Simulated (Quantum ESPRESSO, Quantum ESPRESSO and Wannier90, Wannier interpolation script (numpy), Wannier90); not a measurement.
**Co: Hall response at cheaper and tighter settings**

Aim: repeat the whole chain for Co with tighter settings, and see what each step buys.

Method: PBE, plane waves, spinors with spin–orbit coupling; Wannier interpolation, in Quantum ESPRESSO and Wannier90.

**What experiment says.** Anomalous Hall conductivity: 480 S/cm (counted along the magnetisation); hexagonal cobalt, as quoted in X. Wang, D. Vanderbilt, J. R. Yates and I. Souza, arXiv:0708.0858 (2007), Table II.

Most raw output is cut from this account.

## Step 1: Starting point

Symmetry: P6_3/mmc, No. 194, hexagonal system. The conventional cell has a = 2.507 Å, b = 2.507 Å, c = 4.070 Å, α = 90.00°, β = 90.00°, γ = 120.00°. Nearest to Co lie 12 Co at 2.50 to 2.51 Å.

As a file:

```cif
data_structure
_symmetry_space_group_name_H-M 'P 1'
_symmetry_Int_Tables_number 1
_cell_length_a 2.5074
_cell_length_b 2.5074
_cell_length_c 4.0699
_cell_angle_alpha 90.000
_cell_angle_beta 90.000
_cell_angle_gamma 120.000
_cell_volume 22.16
loop_
_atom_site_label
_atom_site_type_symbol
_atom_site_fract_x
_atom_site_fract_y
_atom_site_fract_z
_atom_site_occupancy
Co1 Co 0.33333 0.66667 0.25000 1
Co2 Co 0.66667 0.33333 0.75000 1
```

The cell is taken from the Crystallography Open Database. 

## Step 2: The state with spin–orbit coupling, Quantum ESPRESSO

Anomalous and spin Hall currents need spin–orbit coupling here, so the states are spinors from the start. The run fixes the density and the energy scale for the windows of the Wannier step. With the coupling on, the direction of the moments lowers the symmetry and decides which components may be finite.

Starting order: parallel moments, majority spin along (0.00, 0.00, 1.00).

scf.in reads:

```
&control
  calculation = 'scf', prefix = 'w', outdir = './tmp', pseudo_dir = './pseudo'
/
&system
  ibrav = 0, nat = 2, ntyp = 1
  ecutwfc = 72
  occupations = 'smearing', smearing = 'fd', degauss = 0.003675
  nbnd = 55
  noncolin = .true., lspinorb = .true.
  starting_magnetization(1) = 0.159, angle1(1) = 0.0000, angle2(1) = 0.0000
/
&electrons
  conv_thr = 1e-09, mixing_beta = 0.4, mixing_mode = 'plain', electron_maxstep = 100
/
CELL_PARAMETERS angstrom
 2.50740000 0.00000000 0.00000000
 -1.25370000 2.17147210 0.00000000
 0.00000000 0.00000000 4.06990000
ATOMIC_SPECIES
 Co 1.0 Co.upf
ATOMIC_POSITIONS crystal
 Co 0.33333333 0.66666667 0.25000000
 Co 0.66666667 0.33333333 0.75000000
K_POINTS automatic
 8 8 4 0 0 0
```

Launch:

```sh
OMP_NUM_THREADS=1 mpirun -n 4 pw.x -nk 4 -in scf.in > scf.out
```

The job ended after 18 s (4 MPI ranks of Arm Neoverse V2, shared host).

Read from the output:

```yaml
fermi_energy: 18.77 eV
magnetization: 0, 0, 3.24 μB
absolute_magnetization: 3.61 μB
```

The run ends ferromagnetic, in the typed pattern.

## Step 3: States on the Wannier mesh

This interface needs every point of a uniform mesh, without symmetry, and many empty states for the outer window.

nscf.in reads:

```
&control
  calculation = 'nscf', prefix = 'w', outdir = './tmp', pseudo_dir = './pseudo', verbosity = 'low'
/
&system
  ibrav = 0, nat = 2, ntyp = 1
  ecutwfc = 72
  occupations = 'smearing', smearing = 'fd', degauss = 0.003675
  nbnd = 90
  noncolin = .true., lspinorb = .true.
  starting_magnetization(1) = 0.159, angle1(1) = 0.0000, angle2(1) = 0.0000
  nosym = .true., noinv = .true.
/
&electrons
  conv_thr = 1e-09, mixing_beta = 0.4, mixing_mode = 'plain', electron_maxstep = 100, diago_full_acc = .true.
/
CELL_PARAMETERS angstrom
 2.50740000 0.00000000 0.00000000
 -1.25370000 2.17147210 0.00000000
 0.00000000 0.00000000 4.06990000
ATOMIC_SPECIES
 Co 1.0 Co.upf
ATOMIC_POSITIONS crystal
 Co 0.33333333 0.66666667 0.25000000
 Co 0.66666667 0.33333333 0.75000000
K_POINTS crystal
75
 0.0000000000 0.0000000000 0.0000000000 0.01333333
 0.0000000000 0.0000000000 0.3333333333 0.01333333
 0.0000000000 0.0000000000 0.6666666667 0.01333333
 ... (the rest of the uniform mesh)
```

Launch:

```sh
OMP_NUM_THREADS=1 mpirun -n 4 pw.x -nk 4 -in nscf.in > nscf.out
```

Run time: 57 s. Hardware: 4 MPI ranks; 3.8 min of CPU time.

## Step 4: The interface to Wannier90

Overlaps between neighbouring points give spreads and the position operator; the spin matrices serve the spin current.

pw2wan.in reads:

```
&inputpp
  outdir = './tmp', prefix = 'w', seedname = 'w'
  write_mmn = .true., write_amn = .true., write_spn = .true., spn_formatted = .true.
/
```

Launch:

```sh
OMP_NUM_THREADS=1 mpirun -n 4 pw2wannier90.x -in pw2wan.in > pw2wannier90.out
```

Elapsed: 17 s, on 4 MPI ranks; 69 s of CPU time.

## Step 5: Wannier90

The subspace is chosen for smoothness across the zone with the frozen states kept; with no localisation steps the functions are the projections of the trial orbitals on that subspace.

w.win reads:

```
num_wann = 36
num_bands = 74
exclude_bands = 1-16
dis_win_max = 68.16
dis_froz_max = 20.77
dis_num_iter = 100
dis_conv_tol = 1e-7
dis_mix_ratio = 0.8
num_iter = 0
conv_tol = 1e-6
conv_window = 4
num_print_cycles = 50
guiding_centres = true
spinors = true
spn_formatted = true
write_u_matrices = true
begin projections
f=0.333333,0.666667,0.250000:s;p;d
f=0.666667,0.333333,0.750000:s;p;d
end projections
begin unit_cell_cart
ang
 2.50740000 0.00000000 0.00000000
 -1.25370000 2.17147210 0.00000000
 0.00000000 0.00000000 4.06990000
end unit_cell_cart
begin atoms_frac
Co 0.33333333 0.66666667 0.25000000
Co 0.66666667 0.33333333 0.75000000
end atoms_frac
mp_grid = 5 5 3
begin kpoints
 0.0000000000 0.0000000000 0.0000000000
 0.0000000000 0.0000000000 0.3333333333
 0.0000000000 0.0000000000 0.6666666667
 ... (the rest of the uniform mesh)
end kpoints
```

Launch:

```sh
OMP_NUM_THREADS=1 mpirun -n 4 wannier90.x w > wannier90.out
```

Numbers from this step:

```yaml
gauge_invariant_spread: 18.70 Å²
diagonal_spread: 0.005532 Å²
off_diagonal_spread: 15.74 Å²
total_spread: 34.44 Å²
```

## Step 6: Berry-phase sums

The Berry curvature peaks sharply where spin–orbit coupling splits states near the Fermi energy, so the sum is repeated on finer meshes, and a temperature smooths the occupation step.

A script takes Wannier90's subspace and gauge as they are, with no iterations of its own, and reads the exact spin matrices. Pairs of states closer than 0.02 eV are damped in the spin and orbital sums (the key broadening serves the optics alone). Meshes are rounded to multiples of the Wannier mesh, and the results are averaged over the point group, which imposes its zeros and equalities. Vectors are given as (σ_yz, σ_zx, σ_xy). The axis is that of the majority spin, which the programs print as a positive magnetization (up less down electrons); the magnetic moment of electrons points against their spin, so papers that count along it give the other sign.

berry.in reads:

```
seed = w
model = wannier90
reduce_mesh = true
fermi_energy = 18.77420
temperature = 300
threads = 4
electrons = 18
moments = -0.000 0.000 1.702  0.000 -0.000 1.702
meshes = 45 45 27  95 95 57  140 140 84
outer_window = 9.58 68.16
frozen_window = 9.58 20.77
broadening = 0.1
plane = -0.0 -0.5 -0.5  0 1 0  0 0 1
plane_points = 61
node_window = 0.2
node_mesh = 14
```

Launch:

```sh
python berry.py berry.in
```

Elapsed: 2.3 min, on 4 threads; peak memory 0.43 GiB.

The model could not be held against a path, so its sums are not taken as properties.

Read from the output:

| Quantity | Value |
| --- | --- |
| least singular value of the projections | 0.2579 |

## Step 7: Self-consistent run, Quantum ESPRESSO

The chain is run anew with the cutoff, the self-consistent mesh, the Wannier mesh and the top of the frozen window raised together, so their effects aren't told apart.

Starting order: parallel moments, majority spin along (0.00, 0.00, 1.00).

Changes to scf.in since step 2:

```diff
@@ -5,3 +5,3 @@
   ibrav = 0, nat = 2, ntyp = 1
-  ecutwfc = 72
+  ecutwfc = 82
   occupations = 'smearing', smearing = 'fd', degauss = 0.003675
@@ -24,2 +24,2 @@
 K_POINTS automatic
- 8 8 4 0 0 0
+ 10 10 5 0 0 0
```

Launch:

```sh
OMP_NUM_THREADS=1 mpirun -n 4 pw.x -nk 4 -in scf.in > scf.out
```

It took 34 s on 4 MPI ranks; 2.3 min of CPU time.

This step gave:

* Fermi energy: 18.73 eV
* magnetization: 0, 0, 3.38 μB
* absolute magnetization: 3.73 μB

The run ends ferromagnetic, in the typed pattern.

Against the run before, the free energy moves by -307 meV an atom.

## Step 8: Wannier90

Wannier90 is run for this member, with no localisation steps.

Changes to w.win since step 5:

```diff
@@ -3,4 +3,4 @@
 exclude_bands = 1-16
-dis_win_max = 68.16
-dis_froz_max = 20.77
+dis_win_max = 65.72
+dis_froz_max = 21.73
 dis_num_iter = 100
@@ -30,7 +30,7 @@
 end atoms_frac
-mp_grid = 5 5 3
+mp_grid = 6 6 4
 begin kpoints
  0.0000000000 0.0000000000 0.0000000000
- 0.0000000000 0.0000000000 0.3333333333
- 0.0000000000 0.0000000000 0.6666666667
+ 0.0000000000 0.0000000000 0.2500000000
+ 0.0000000000 0.0000000000 0.5000000000
  ... (the rest of the uniform mesh)
```

Launch:

```sh
OMP_NUM_THREADS=1 mpirun -n 4 wannier90.x w > wannier90.out
```

Numbers from this step:

```yaml
gauge_invariant_spread: 20.08 Å²
diagonal_spread: 0.01480 Å²
off_diagonal_spread: 17.42 Å²
total_spread: 37.51 Å²
```

## Step 9: Interpolation on dense meshes

The same sums are made on Wannier90's model.

berry.in reads:

```
seed = w
model = wannier90
reduce_mesh = true
fermi_energy = 18.72960
temperature = 300
threads = 4
electrons = 18
moments = 0.000 -0.000 1.770  -0.000 0.000 1.770
meshes = 42 42 28  90 90 60  132 132 88
outer_window = 9.59 65.72
frozen_window = 9.59 21.73
broadening = 0.1
plane = -0.0 -0.5 -0.5  0 1 0  0 0 1
plane_points = 61
node_window = 0.2
node_mesh = 14
```

Launch:

```sh
python berry.py berry.in
```

It took 2.4 min on 4 threads; peak memory 0.59 GiB; 8.6 min of CPU time.

The model could not be held against a path, so its sums are not taken as properties.

Numbers from this step:

- least singular value of the projections: 0.2572

## Step 10: SCF on spinors, Quantum ESPRESSO

Starting order: parallel moments, majority spin along (0.00, 0.00, 1.00).

Changes to scf.in since step 7:

```diff
@@ -5,3 +5,3 @@
   ibrav = 0, nat = 2, ntyp = 1
-  ecutwfc = 82
+  ecutwfc = 96
   occupations = 'smearing', smearing = 'fd', degauss = 0.003675
@@ -24,2 +24,2 @@
 K_POINTS automatic
- 10 10 5 0 0 0
+ 12 12 7 0 0 0
```

Launch:

```sh
OMP_NUM_THREADS=1 mpirun -n 4 pw.x -nk 4 -in scf.in > scf.out
```

The job ended after 70 s (4 MPI ranks).

This step gave:

| Item | Value |
| --- | --- |
| Fermi energy | 18.74 eV |
| magnetization | 0, 0, 3.32 μB |
| absolute magnetization | 3.68 μB |

The run ends ferromagnetic, in the typed pattern.

Against the run before, the free energy moves by -26 meV an atom.

## Step 11: Wannier90

Changes to w.win since step 8:

```diff
@@ -4,3 +4,3 @@
 dis_win_max = 65.72
-dis_froz_max = 21.73
+dis_froz_max = 22.74
 dis_num_iter = 100
@@ -30,3 +30,3 @@
 end atoms_frac
-mp_grid = 6 6 4
+mp_grid = 8 8 4
 begin kpoints
```

Launch:

```sh
OMP_NUM_THREADS=1 mpirun -n 4 wannier90.x w > wannier90.out
```

Numbers from this step:

```yaml
gauge_invariant_spread: 20.73 Å²
diagonal_spread: 0.02228 Å²
off_diagonal_spread: 18.30 Å²
total_spread: 39.05 Å²
```

Interpolated by postw90 (geninterp) along a path through the zone, the model misses the run's bands near the Fermi energy by 5.7 meV r.m.s. (68 meV at most).

## Step 12: Interpolation on dense meshes

berry.in reads:

```
seed = w
model = wannier90
reduce_mesh = true
fermi_energy = 18.74216
temperature = 300
threads = 4
electrons = 18
moments = 0.000 -0.000 1.741  -0.000 0.000 1.741
meshes = 48 48 24  96 96 48  144 144 72
outer_window = 9.58 65.72
frozen_window = 9.58 22.74
broadening = 0.1
plane = -0.0 -0.5 -0.5  0 1 0  0 0 1
plane_points = 61
node_window = 0.2
node_mesh = 14
```

Launch:

```sh
python berry.py berry.in
```

Run time: 2.7 min. Hardware: 4 threads; peak memory 0.88 GiB.

The model follows the run's bands within 1.5 eV of the Fermi energy to 5.7 meV r.m.s. and 68 meV at worst, inside the 50 and 400 meV that were set as limits.

On the meshes from coarse to fine the Hall conductivity along the spin axis at 300 K reads -456, -507 and -476 S/cm. The last step changes it by about 6 %.

On the meshes from coarse to fine the spin Hall component z:xy at 300 K reads -100, -110 and -106 (hbar/e) S/cm. The last step changes it by about 4 %.

## Step 13: Outcome

| Quantity | Value |
| --- | --- |
| comparison | none obtained |

In words: Fewer than two runs gave values that stand (979.6 eV, SCF 8×8×4, Wannier 5×5×3: the model could not be checked on a path and 1115.7 eV, SCF 10×10×5, Wannier 6×6×4: the model could not be checked on a path), so the series gives no comparison.

[Logs and program files are shortened in this print: banners, set-up blocks, solver, clock and traceback lines can be left out without a mark of their own.]

[Logs are printed without paths, hosts, clocks, repeated set-up lines and the standing remarks that a program may print on its own settings, such as how far it seeks lower states.]

[Hosts, paths, dates, database ids (printed as entryN), source tags and the programs' standing remarks are cut or masked in the printed files.]

[Where a cell is said to come from a database of computed structures, the database is the Materials Project.]

[Lattice constants of own cells that a recipe calls measured were typed without a cited source.]

[This study's Quantum ESPRESSO runs used version 7.5.]
